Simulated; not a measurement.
# GaN (P6_3mc): pressure against volume, fitted and tested on a withheld row

The database entry behind the starting cell differs from later determinations by our own check (about 0.3 % short, ideal inner coordinate), so it need not match the best structure at ambient conditions.

System: GaN (P6_3mc), 2 N and 2 Ga in the cell. From the study “Phonons of GaN (P6_3mc) against volume”.

Method: DFT LDA, scalar-relativistic, plane waves, PAW; PAW set soft_1. Settings shared by all rows: cutoff 420 eV. The PAW files were made for PBE; the program adapts parts of them to the functional of the run, but their partial waves stay those of PBE, an approximation that was not tested in this session. Only the zone centre was solved, so an instability at another wavevector cannot show here.

Each row is one cell with its response, relaxed at fixed volume as far as symmetry leaves anything free; energies are extrapolated to zero smearing, and E0 is that at rest; the axis is the Cartesian z axis of the cell; shape and atoms are relaxed in each cell where symmetry leaves them free.

Results; the value marked ? is withheld:

```csv
volume (Å³/atom),pressure (GPa)
9.9451,26.80
10.166,20.23
10.387,14.33
10.608,9.03
10.829,4.27
10.94,2.08
11.05,0.00
11.271,-3.84
11.492,-7.28
11.713,?
```

**Question.** What pressure should the row at volume = 11.713 Å³/atom hold? Fit a suitable law to the other rows.

**Law.** The bulk modulus is B = −dP/d ln V, and it changes with volume, so the pressure is fitted as a parabola in u = ln(V/10.94). In symbols, P = c0 + c1 u + c2 u², with pressure in GPa.

**Fit.** Least squares on 9 rows gives c0 = 2.0402, c1 = -212.508 and c2 = 489.35.

```csv
volume (Å³/atom),u,computed,fit,computed − fit
9.9451,-0.095346,26.80,26.751,0.049
10.166,-0.073377,20.23,20.268,-0.038
10.387,-0.051871,14.33,14.380,-0.050
10.608,-0.030817,9.03,9.054,-0.024
10.829,-0.010198,4.27,4.258,0.012
10.94,0,2.08,2.040,0.040
11.05,0.010005,0.00,-0.037,0.037
11.271,0.029807,-3.84,-3.859,0.019
11.492,0.049225,-7.28,-7.235,-0.045
```

At V = 10.94, where u = 0, the slope gives B = −dP/d ln V = 213 GPa. The fit crosses zero pressure at u = 0.00982, V = 11.05 Å³/atom.

**Prediction.** At volume = 11.713 Å³/atom, u = 0.068274, so the law predicts -10.187 GPa. The computed value is -10.38 GPa, 0.193 below the prediction (1.9 % of it). The row lies beyond the fitted rows, so this is an extrapolation. The miss is 5.2 times the rms residual of the fit, 0.037.

Wall times in the study that this comes from, which may hold more runs than are used here (LDA, GaN, 4 atoms, cutoff 420 eV), all on 8 threads of Arm Neoverse V2, shared host:

| run | k-mesh | runs | wall time |
| --- | --- | --- | --- |
| cell relaxation | 12×12×6 | 1 | 7.7 s |
| cell relaxation | 15×15×8 | 10 | 3.6 to 7.7 s each |
| DFPT phonons and Raman tensors | 15×15×8 | 1 | 4.9 min |
| DFPT phonons | 15×15×8 | 9 | 65 to 76 s each |

[Logs are printed without paths, hosts, clocks, repeated set-up lines and the standing remarks that a program may print on its own settings, such as how far it seeks lower states.]

[Hosts, paths, dates, database ids (printed as entryN), source tags and the programs' standing remarks are cut or masked in the printed files.]
